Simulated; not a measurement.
**LiF (Fm-3m): Be_Li, q = −1**

Aim: the structure, spin and electronic states of Be_Li in LiF (Fm-3m) with charge −1. The model is a cell of 54 host atoms with 1 Li taken out and 1 Be put in.

Main program and level: unnamed code; plane-wave PAW DFT, PBEsol; relaxation and single points of a defect supercell at fixed charge in a uniform background.

### Step 1. Starting point

The cell holds 54 atoms: 26 Li, 27 F and 1 Be. Cell: a = 8.499 Å, b = 8.499 Å, c = 8.499 Å, α = 60.0°, β = 60.0°, γ = 60.0°. It derives from LiF (space group Fm-3m). Nearest the centre at fractional (0.667, 0.667, 0.333): Be51 at 0.00 Å, F28 at 2.00 Å, F34 at 2.00 Å, F32 at 2.00 Å, F44 at 2.00 Å, F46 at 2.00 Å, F50 at 2.00 Å, Li13 at 2.83 Å. The cell carries charge −1.

Known beforehand: the electronic dielectric constant, 2.09, and the static one, 9.46, from a response run on this crystal (DFPT, PBEsol) at that run's own cell.

The cell's shortest repeat is 8.5 Å.

### Step 2. Geometry, PBEsol

Random displacements of about 0.05 Å break the site symmetry at the start, so that the relaxation can reach a distorted minimum if there is one. Forces are taken at one point at (¼, ¼, ¼). The cell holds 1 electron more than the neutral one, with a uniform background that keeps it neutral on the whole.

qm1.relax/input.yaml reads:

```yaml
crystal:
  lattice:
    - [0.0, 6.00988155, 6.00988155]
    - [6.00988155, 0.0, 6.00988155]
    - [6.00988155, 6.00988155, 0.0]
  atoms:
    - { symbol: Li, position: [0.0, 0.0, 0.0] }
    - { symbol: F, position: [0.16666667, 0.16666667, 0.16666667] }
    - { symbol: Li, position: [0.0, 0.0, 0.33333333] }
    - { symbol: F, position: [0.16666667, 0.16666667, 0.5] }
    - { symbol: Li, position: [0.0, 0.0, 0.66666667] }
    - { symbol: F, position: [0.16666667, 0.16666667, 0.83333333] }
    - { symbol: Li, position: [0.0, 0.33333333, 0.0] }
    - { symbol: F, position: [0.16666667, 0.5, 0.16666667] }
    - { symbol: Li, position: [0.0, 0.33333333, 0.33333333] }
    - { symbol: F, position: [0.16666667, 0.5, 0.5] }
    - { symbol: Li, position: [0.0, 0.33333333, 0.66666667] }
    - { symbol: F, position: [0.16666667, 0.5, 0.83333333] }
    - { symbol: Li, position: [0.0, 0.66666667, 0.0] }
    - { symbol: F, position: [0.16666667, 0.83333333, 0.16666667] }
    - { symbol: Li, position: [0.0, 0.66666667, 0.33333333] }
    - { symbol: F, position: [0.16666667, 0.83333333, 0.5] }
    - { symbol: Li, position: [0.0, 0.66666667, 0.66666667] }
    - { symbol: F, position: [0.16666667, 0.83333333, 0.83333333] }
    - { symbol: Li, position: [0.33333333, 0.0, 0.0] }
    - { symbol: F, position: [0.5, 0.16666667, 0.16666667] }
    - { symbol: Li, position: [0.33333333, 0.0, 0.33333333] }
    - { symbol: F, position: [0.5, 0.16666667, 0.5] }
    - { symbol: Li, position: [0.33333333, 0.0, 0.66666667] }
    - { symbol: F, position: [0.5, 0.16666667, 0.83333333] }
    - { symbol: Li, position: [0.33333333, 0.33333333, 0.0] }
    - { symbol: F, position: [0.5, 0.5, 0.16666667] }
    - { symbol: Li, position: [0.33333333, 0.33333333, 0.33333333] }
    - { symbol: F, position: [0.5, 0.5, 0.5] }
    - { symbol: Li, position: [0.33333333, 0.33333333, 0.66666667] }
    - { symbol: F, position: [0.5, 0.5, 0.83333333] }
    - { symbol: Li, position: [0.33333333, 0.66666667, 0.0] }
    - { symbol: F, position: [0.5, 0.83333333, 0.16666667] }
    - { symbol: Li, position: [0.33333333, 0.66666667, 0.33333333] }
    - { symbol: F, position: [0.5, 0.83333333, 0.5] }
    - { symbol: Li, position: [0.33333333, 0.66666667, 0.66666667] }
    - { symbol: F, position: [0.5, 0.83333333, 0.83333333] }
    - { symbol: Li, position: [0.66666667, 0.0, 0.0] }
    - { symbol: F, position: [0.83333333, 0.16666667, 0.16666667] }
    - { symbol: Li, position: [0.66666667, 0.0, 0.33333333] }
    - { symbol: F, position: [0.83333333, 0.16666667, 0.5] }
    - { symbol: Li, position: [0.66666667, 0.0, 0.66666667] }
    - { symbol: F, position: [0.83333333, 0.16666667, 0.83333333] }
    - { symbol: Li, position: [0.66666667, 0.33333333, 0.0] }
    - { symbol: F, position: [0.83333333, 0.5, 0.16666667] }
    - { symbol: Li, position: [0.66666667, 0.33333333, 0.33333333] }
    - { symbol: F, position: [0.83333333, 0.5, 0.5] }
    - { symbol: Li, position: [0.66666667, 0.33333333, 0.66666667] }
    - { symbol: F, position: [0.83333333, 0.5, 0.83333333] }
    - { symbol: Li, position: [0.66666667, 0.66666667, 0.0] }
    - { symbol: F, position: [0.83333333, 0.83333333, 0.16666667] }
    - { symbol: Be, position: [0.66666667, 0.66666667, 0.33333333] }
    - { symbol: F, position: [0.83333333, 0.83333333, 0.5] }
    - { symbol: Li, position: [0.66666667, 0.66666667, 0.66666667] }
    - { symbol: F, position: [0.83333333, 0.83333333, 0.83333333] }
  host:
    repeats: [3, 3, 3]
    atoms:
      - { symbol: Li, position: [0.0, 0.0, 0.0] }
      - { symbol: F, position: [0.5, 0.5, 0.5] }
total_charge: -1
basis:
  ecutwfc: 420
  xc_grid: 2
hamiltonian:
  xc: pbesol
  pseudopotentials: { kind: paw, paw: { folder: soft_1 }, xc_functional: pbe }
kpoints:
  mp_grid: { grid: [1, 1, 1], shift: [0.25, 0.25, 0.25] }
scf:
  occupations: { method: fixed }
  max_iter: 100
output:
  forces: true
  charged_corrections:
    epsilon: 2.09
    static_epsilon: 9.46
    defect_position: [0.666667, 0.666667, 0.333333]
relax:
  f_tol: 0.02
  max_steps: 80
  random_displacement: { amplitude: 0.05, seed: 859 }
checkpoint:
  write: "../qm1.relax.run"
  compress: false
  write_wavefunctions: true
  write_every: 100000
```

Run with:

```console
$ dft run input.yaml --threads 4 --pin off --max-ram 7536MiB --backend cpu --events-out ev --progress --plain --runs-dir out
```

Numbers of over 12 decimals in the logs are rounded to 6 here.

The program printed:

```text
[... repeated set-up lines and file paths are left out, and long positions are rounded to six places ...]
Engine: dft, aarch64-unknown-linux-gnu
Pseudopotentials: kind: paw
Pseudopotential: Li, paw, valence charge 3, recommended cutoff 420 eV (normal), soft_1/Li.paw
Pseudopotential: F, paw, valence charge 7, recommended cutoff 420 eV (normal), soft_1/F.paw
Pseudopotential: Be, paw, valence charge 2, recommended cutoff 420 eV (normal), soft_1/Be.paw
Functional definition: PBEsol
  exchange = pbesol_x
  correlation = pbesol_c
Crystal: 54 atoms, lattice volume = 434.138 Å³
Basis set: ecut = 420 eV, 8441 PW (Γ), exchange–correlation on 120×120×120 points (8 copies of the dense FFT grid, shifted against one another)
Bands: 189, of which v1, the nominal top of the filled ones, is band 135 counted from 1 (134 counted from 0)
Symmetry: 1 space group operations
k-points: 1
Non-local potential: Li, projectors of the file, l = 0: 3, l = 1: 2, l = 2: 1
Non-local potential: F, projectors of the file, l = 0: 2, l = 1: 2, l = 2: 1
Non-local potential: Be, projectors of the file, l = 0: 2, l = 1: 2, l = 2: 1
PAW form: soft (Blöchl's): semilocal exchange-correlation on the pseudo side does not see the compensation charge
PAW frozen core: F, regenerated for the run's functional, and the local potential with it (the file was generated under x = pbe(κ = 0.804, μ = 0.219515), c = pbe(β = 0.066725))
PAW frozen core: Be, regenerated for the run's functional, and the local potential with it (the file was generated under x = pbe(κ = 0.804, μ = 0.219515), c = pbe(β = 0.066725))
PAW one-centre angular grid: Li, 110 points (default); XC on 64 Gauss nodes
PAW one-centre angular grid: F, 110 points (default); XC on 64 Gauss nodes
PAW one-centre angular grid: Be, 110 points (default); XC on 64 Gauss nodes
Initial density: superposition of atomic densities (chi_scale 0.1, normalization cell, long waves kept (reshape's long-wave potential 0.11 eV rms))
Initial wavefunctions: pseudopotential atomic-orbital guess
Functional: x = pbesol(κ = 0.804, μ = 0.123457), c = pbesol(β = 0.046)
SCF iter   1: F=—  HF=-27048.714946 eV  |F-HF|=—  |Δ(HF+E_count)|=         —  Δρ=6.85e-2  dr2=1.46e1  ethr=3.10e-3  ⟨swp⟩=5.0  Hψ=624  notcnv=0  defer=46
preconditioner: auto → Resta (q_TF=auto, 2.521 Å⁻¹)  ε∞=3.3  [insulator: Δε(μ)=1.044 eV  Ē_g=14.920 eV  n_scr=112 (ndim 8)  ℏωp=22.8 eV  f_vac=0.000  ε∞_Penn≈3.3]
SCF iter   2: F=—  HF=-27048.023467 eV  |F-HF|=—  |Δ(HF+E_count)|=   6.91e-1  Δρ=3.38e-2  dr2=2.62e0  ethr=3.10e-3  ⟨swp⟩=2.0  Hψ=287  notcnv=0  defer=46
SCF iter   3: F=—  HF=-27048.549387 eV  |F-HF|=—  |Δ(HF+E_count)|=   5.26e-1  Δρ=1.53e-2  dr2=6.52e-1  ethr=9.69e-4  ⟨swp⟩=2.0  Hψ=229  notcnv=0  defer=52
SCF iter   4: F=—  HF=-27048.651341 eV  |F-HF|=—  |Δ(HF+E_count)|=   1.02e-1  Δρ=3.69e-3  dr2=3.75e-2  ethr=2.41e-4  ⟨swp⟩=2.0  Hψ=228  notcnv=0  defer=51
SCF iter   5: F=—  HF=-27048.652753 eV  |F-HF|=—  |Δ(HF+E_count)|=   1.41e-3  Δρ=1.65e-3  dr2=7.16e-3  ethr=1.39e-5  ⟨swp⟩=3.0  Hψ=254  notcnv=0  defer=52
SCF iter   6: F=—  HF=-27048.653262 eV  |F-HF|=—  |Δ(HF+E_count)|=   5.09e-4  Δρ=4.09e-4  dr2=4.17e-4  ethr=2.65e-6  ⟨swp⟩=2.0  Hψ=259  notcnv=0  defer=52
SCF iter   7: F=—  HF=-27048.653762 eV  |F-HF|=—  |Δ(HF+E_count)|=   5.00e-4  Δρ=6.85e-5  dr2=1.60e-5  ethr=1.54e-7  ⟨swp⟩=2.0  Hψ=225  notcnv=0  defer=52
SCF iter   8: F=-27048.653771 eV  HF=-27048.653778 eV  |F-HF|=6.41e-6  |Δ(HF+E_count)|=   1.62e-5  Δρ=5.54e-5  dr2=7.87e-6  ethr=3.70e-9  ⟨swp⟩=4.0  Hψ=463  notcnv=0
SCF 1 converged in 8 iterations: F = -27048.653771 eV  dr2 = 7.87e-6
  greatest PAW one-centre occupation: 1.000 electrons in one spin orbital (limit 2), on the Li atom at site 44 (counted from 0), in its partial waves of l = 0
relax step   1: F+E_penalty+E_count = -27048.65377144 eV  Δ(F+E_penalty+E_count) = +0.000e0 eV  max|allowed force component| = 7.718e-1 eV/Å  Δτ_max = 0.0000 Å  (8 SCF iters, dr2 threshold 1.00e-5 eV, accepted)
[... the SCF cycles and remarks between the steps are left out from here to the last step ...]
relax step   2: F+E_penalty+E_count = -27048.99666485 eV  Δ(F+E_penalty+E_count) = -3.429e-1 eV  max|allowed force component| = 9.242e-1 eV/Å  Δτ_max = 0.0525 Å  (5 SCF iters, dr2 threshold 3.72e-5 eV, accepted)
relax step   3: F+E_penalty+E_count = -27049.85052300 eV  Δ(F+E_penalty+E_count) = -8.539e-1 eV  max|allowed force component| = 5.865e-1 eV/Å  Δτ_max = 0.1952 Å  (6 SCF iters, dr2 threshold 5.34e-5 eV, accepted)
relax step   4: F+E_penalty+E_count = -27050.15677437 eV  Δ(F+E_penalty+E_count) = -3.063e-1 eV  max|allowed force component| = 7.462e-1 eV/Å  Δτ_max = 0.2000 Å  (7 SCF iters, dr2 threshold 1.00e-4 eV, accepted)
relax step   5: F+E_penalty+E_count = -27050.25291218 eV  Δ(F+E_penalty+E_count) = -9.614e-2 eV  max|allowed force component| = 6.220e-1 eV/Å  Δτ_max = 0.1086 Å  (5 SCF iters, dr2 threshold 1.00e-4 eV, accepted)
relax step   6: F+E_penalty+E_count = -27050.46652948 eV  Δ(F+E_penalty+E_count) = -2.136e-1 eV  max|allowed force component| = 3.770e-1 eV/Å  Δτ_max = 0.1913 Å  (6 SCF iters, dr2 threshold 1.00e-4 eV, accepted)
relax step   7: F+E_penalty+E_count = -27050.49001409 eV  Δ(F+E_penalty+E_count) = -2.348e-2 eV  max|allowed force component| = 9.120e-1 eV/Å  Δτ_max = 0.1018 Å  (5 SCF iters, dr2 threshold 5.22e-5 eV, accepted)
relax step   8: F+E_penalty+E_count = -27050.60088787 eV  Δ(F+E_penalty+E_count) = -1.109e-1 eV  max|allowed force component| = 1.682e-1 eV/Å  Δτ_max = 0.2000 Å  (7 SCF iters, dr2 threshold 1.00e-4 eV, accepted)
relax step   9: F+E_penalty+E_count = -27050.63432045 eV  Δ(F+E_penalty+E_count) = -3.343e-2 eV  max|allowed force component| = 7.742e-2 eV/Å  Δτ_max = 0.1156 Å  (7 SCF iters, dr2 threshold 1.77e-6 eV, accepted)
SCF iter   1: F=—  HF=-27050.639753 eV  |F-HF|=—  |Δ(HF+E_count)|=         —  Δρ=1.92e-3  dr2=9.75e-3  ethr=3.09e-5  ⟨swp⟩=5.0  Hψ=361  notcnv=0  defer=51
SCF iter   2: F=—  HF=-27050.640194 eV  |F-HF|=—  |Δ(HF+E_count)|=   4.41e-4  Δρ=9.97e-4  dr2=2.53e-3  ethr=3.61e-6  ⟨swp⟩=2.0  Hψ=200  notcnv=0  defer=52
SCF iter   3: F=—  HF=-27050.640594 eV  |F-HF|=—  |Δ(HF+E_count)|=   4.00e-4  Δρ=2.77e-4  dr2=2.11e-4  ethr=9.38e-7  ⟨swp⟩=2.0  Hψ=260  notcnv=0  defer=52
SCF iter   4: F=—  HF=-27050.640550 eV  |F-HF|=—  |Δ(HF+E_count)|=   4.41e-5  Δρ=6.34e-5  dr2=1.58e-5  ethr=7.82e-8  ⟨swp⟩=2.0  Hψ=249  notcnv=0  defer=46
SCF iter   5: F=—  HF=-27050.641146 eV  |F-HF|=—  |Δ(HF+E_count)|=   5.96e-4  Δρ=1.71e-5  dr2=1.03e-6  ethr=5.86e-9  ⟨swp⟩=2.0  Hψ=258  notcnv=0  defer=46
SCF iter   6: F=—  HF=-27050.641147 eV  |F-HF|=—  |Δ(HF+E_count)|=   5.04e-7  Δρ=1.16e-5  dr2=3.36e-7  ethr=3.80e-10  ⟨swp⟩=2.0  Hψ=258  notcnv=0  defer=46
SCF iter   7: F=-27050.641147 eV  HF=-27050.641147 eV  |F-HF|=4.12e-9  |Δ(HF+E_count)|=   5.57e-8  Δρ=1.67e-6  dr2=8.46e-9  ethr=3.70e-11  ⟨swp⟩=2.0  Hψ=568  notcnv=0
SCF 10 converged in 7 iterations: F = -27050.641147 eV  dr2 = 8.46e-9
relax step  10: F+E_penalty+E_count = -27050.64114681 eV  Δ(F+E_penalty+E_count) = -6.826e-3 eV  max|allowed force component| = 1.566e-2 eV/Å  Δτ_max = 0.0249 Å  (7 SCF iters, accepted)
NSCF: frozen V_eff on 1 k-points
the band table was solved once a step of the walk had ended and its energy, with any forces and stress, was formed, with the checks that follow a solve (894 applications of the Hamiltonian). They found nothing against the state; [...]
SCF converged after 7 iterations
Free energy (F): -27050.641147 eV
Harris-Foulkes:  -27050.641147 eV  (|F-HF|=4.12e-9)
Internal energy: -27050.641147 eV  (E = F + TS)
E sigma→0 (E₀):  -27050.641147 eV
Fermi energy:    8.197051 eV
--- Per-component energies (eV) ---
  E_band       = -3056.853977
  E_kinetic    = 5849.006945
  E_local      = -17724.614468  (includes V_loc(G=0)·N_el)
  E_nonlocal   = 1869.138359
  E_hartree    = 6183.441715
  E_xc         = -2337.732938
  E_vxc        = -3015.000563  (∫ρ·V_xc dr)
  E_paw        = -6001.975914  (= ΣΔE_a)
  E_vpaw       = -2402.294226  (= ΣTr[D̂ρ^β])
  E_aug_tail   = 0.026295  (compensation charges beyond the density's cutoff)
  E_ewald      = -14889.086626
  E_core_change = 1.155483  (= ΣΔE_core)
  E_smearing   = -0.000000  (= −TS)
  E_closure    = 0.000000  (closes the sum)
  E_deformation_potential = -15.722840  (in the stress; not in F)
  Σ components = -27050.641147   (vs F -27050.641147, Δ=0.00e0)
--- Forces (eV/Å), atoms counted from 1 ---
  atom   1  Li     0.00119589     0.00295610     0.00490831
  atom   2  F      0.00208724     0.00422563     0.00075866
  [... 25 atoms left out ...]
  atom  28  F      0.00137217    -0.00192618    -0.01565792
  [... 3 atoms left out ...]
  atom  32  F      0.00259121    -0.01063078    -0.00113473
  [... 1 atom left out ...]
  atom  34  F      0.01017605     0.00696685     0.01085498
  atom  35  Li     0.00023466    -0.00119294     0.00169062
  [... 8 atoms left out ...]
  atom  44  F     -0.01196912    -0.00063805    -0.00139228
  [... 1 atom left out ...]
  atom  46  F      0.00943411     0.01013470     0.01191044
  atom  47  Li    -0.00126137    -0.00381799     0.00021902
  [... 2 atoms left out ...]
  atom  50  F      0.00740531     0.00938527     0.00849962
  atom  51  Be    -0.01187160    -0.01213794    -0.00967352
  [... 1 atom left out ...]
  atom  53  Li     0.00068324     0.00219648     0.00245244
  [... 1 atom left out ...]
  max |Σ_I F_I| component: 6.32e-6 eV/Å
--- Charged-cell corrections in eV (Makov–Payne, q = -1.000 e, ε = 9.460) ---
  F (periodic)     = -27050.641147  (uncorrected; the corrections below are reported, never added to it)
  E_corr1          = +0.290309  (monopole, q²α_M/2εL)
  F Makov-Payne    = -27050.350837  (F + E_corr1; no measured alignment; for a localised charge, not one spread in a band: unchecked)
  no potential alignment in this run, which stands beside a crystal: run the host's input off dft write-host-input, and read the two finished runs by dft place-levels (neither reads a slab, a wire or a sheet, whose cell leaves a vacuum)
--- Band table (eV) ---
  k-point 0: bands = ["-39.3354", "-39.3186", "-39.3166", "-39.2562", [... 181 left out ...] "18.2866", "18.4523", "18.7948", "18.7997"]
--- Relaxed structure (10 steps of the walk, 10 accepted, 0 SCFs on fresh bases) ---
  F+E_penalty+E_count = -27050.64114681 eV   max|allowed force component| = 1.566e-2 eV/Å
  atoms:
    - { symbol: Li, position: [-0.005289, -0.005282, 0.000682] }
    - { symbol: F, position: [0.165312, 0.165455, 0.163969] }
    [... 25 atoms left out ...]
    - { symbol: F, position: [0.463312, 0.464306, 0.540653] }
    [... 3 atoms left out ...]
    - { symbol: F, position: [0.462111, 0.873772, 0.130953] }
    [... 1 atom left out ...]
    - { symbol: F, position: [0.529396, 0.830917, 0.498604] }
    - { symbol: Li, position: [0.336134, 0.650969, 0.666543] }
    [... 8 atoms left out ...]
    - { symbol: F, position: [0.873729, 0.461995, 0.129931] }
    [... 1 atom left out ...]
    - { symbol: F, position: [0.830928, 0.530374, 0.499110] }
    - { symbol: Li, position: [0.650615, 0.336593, 0.666629] }
    [... 2 atoms left out ...]
    - { symbol: F, position: [0.831635, 0.832288, 0.198650] }
    - { symbol: Be, position: [0.690910, 0.690016, 0.355866] }
    [... 1 atom left out ...]
    - { symbol: Li, position: [0.668088, 0.668554, 0.686261] }
    [... 1 atom left out ...]
```

It took 35 s on 4 threads of Arm Neoverse V1, shared host; peak memory 0.8 GiB.

Step by step:

```
step  energy less that of the first step (eV)  largest force component (eV/Å)
   1                                   0.0000                          0.7718
   2                                  -0.3429                          0.9242
   3                                  -1.1968                          0.5865
   4                                  -1.5030                          0.7462
   5                                  -1.5991                          0.6220
   6                                  -1.8128                          0.3770
   7                                  -1.8362                          0.9120
   8                                  -1.9471                          0.1682
   9                                  -1.9805                          0.0774
  10                                  -1.9874                          0.0157
```

The atoms that moved most (Å, from the sites as typed, ahead of the random displacement, the mean shift of all atoms taken out):

```
atom      dx      dy      dz  length
Be51   0.273   0.280   0.288   0.485
 F44  -0.452   0.021   0.017   0.453
 F32   0.025  -0.444   0.017   0.445
 F28   0.027   0.023  -0.433   0.434
Li49   0.259   0.258   0.024   0.366
Li45   0.250   0.024   0.249   0.353
Li33   0.026   0.234   0.235   0.332
 F50   0.183   0.181  -0.014   0.257
```

The largest force component ends at 0.0157 eV/Å, within the tolerance of 0.02 eV/Å. The energy fell by 1.99 eV, counted from the randomly displaced start.

Neighbours of Be51 at the end:

```
atom  distance (Å)
 F50         1.706
 F46         1.709
 F34         1.713
Li15         2.623
Li39         2.629
Li53         2.633
 F28         2.747
 F32         2.751
 F44         2.754
```

(Continued in part 2 of 2.)

[Logs are printed without paths, hosts, clocks, repeated set-up lines and the standing remarks that a program may print on its own settings, such as how far it seeks lower states.]

[Hosts, paths, dates, database ids (printed as entryN), source tags and the programs' standing remarks are cut or masked in the printed files.]

[A defect's name tells the site on which it was built; relaxed atoms can leave that site.]

[For some hosts the program warned that the k-mesh of the response run may be too coarse for force constants and the static dielectric constant; such warnings are not shown here.]
